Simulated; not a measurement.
Entries from a set of simulations; values are calculated unless marked as measured.

## Angle-resolved view of trilayer Nb2CS2

The cell holds 15 atoms: 6 S, 6 Nb and 3 C. Its edges and angles: a = 3.269 Å, b = 3.269 Å, c = 37.786 Å, α = 90.0°, β = 90.0°, γ = 120.0°. It derives from Nb2CS2. How the cell was made: sheets cut from a layered crystal; 3 sheets. Regions: L1, 1 atom (1 S); L2, 1 atom (1 Nb); L3, 1 atom (1 C); mid, 3 atoms (2 Nb and 1 C); rest, 9 atoms (3 Nb, 5 S and 1 C). Vacuum lies along c.

| Item | Value |
| --- | --- |
| method | DFT, PBEsol, plane-wave PAW, default files, scalar-relativistic |
| program | unnamed code |
| settings of one run | cutoff 420 eV, 12×12×1 k-mesh, Fermi-Dirac occupations, smearing width 0.02 eV, photon energies (21.2, 60, 1486.7, 5414.7, 9251.7) eV, gaussian fwhm 0.6 eV, lorentzian fwhm at zero 0.2 eV, lorentzian slope 0.03 eV per eV, sample temperature 20 K, light unpolarised, analyser angle 54.7 deg from the beam (unpolarised) or the polarisation (linear), emission gaussian fwhm 0.2 eV, emission angle 30 deg from the normal, DOS method Gaussian, spectral half width 0.1 eV, supercell matrix ([1, 0, 0], [0, 1, 0], [0, 0, 1]), primitive lattice ([3.269, 0.0, 0.0], [-1.6345, 2.831037, 0.0], [0.0, 0.0, 37.786302]) Å, paw |
| cost | 2 runs, 32 s in all on 8 threads of Arm Neoverse V1, shared host (the runs of this entry) |
| notes | The program’s warnings: gradients without spin orbit and xc potential rough in thin density. The run has no spin polarisation and ends without a clear gap; magnetic or distorted states weren’t searched for. |
| work function | 5.64 eV |
| Nb 4d centre of the filled part above −10 eV, from the plotted curve, middle | -3.43 eV |

The Fermi level of trilayer Nb2CS2 lies 5.64 eV below the vacuum. At 21.2 eV the valence spectrum has its highest listed peaks within 10.8 eV at 2.5 eV (Nb 4d) and 4.3 eV (Nb 4d).

[Hosts, paths, dates, database ids (printed as entryN), source tags and the programs' standing remarks are cut or masked in the printed files.]

[Maps of the electrostatic potential energy from the program leave out the sawtooth potential of an applied field or a dipole correction, so their vacuum need not be flat; work functions include it.]
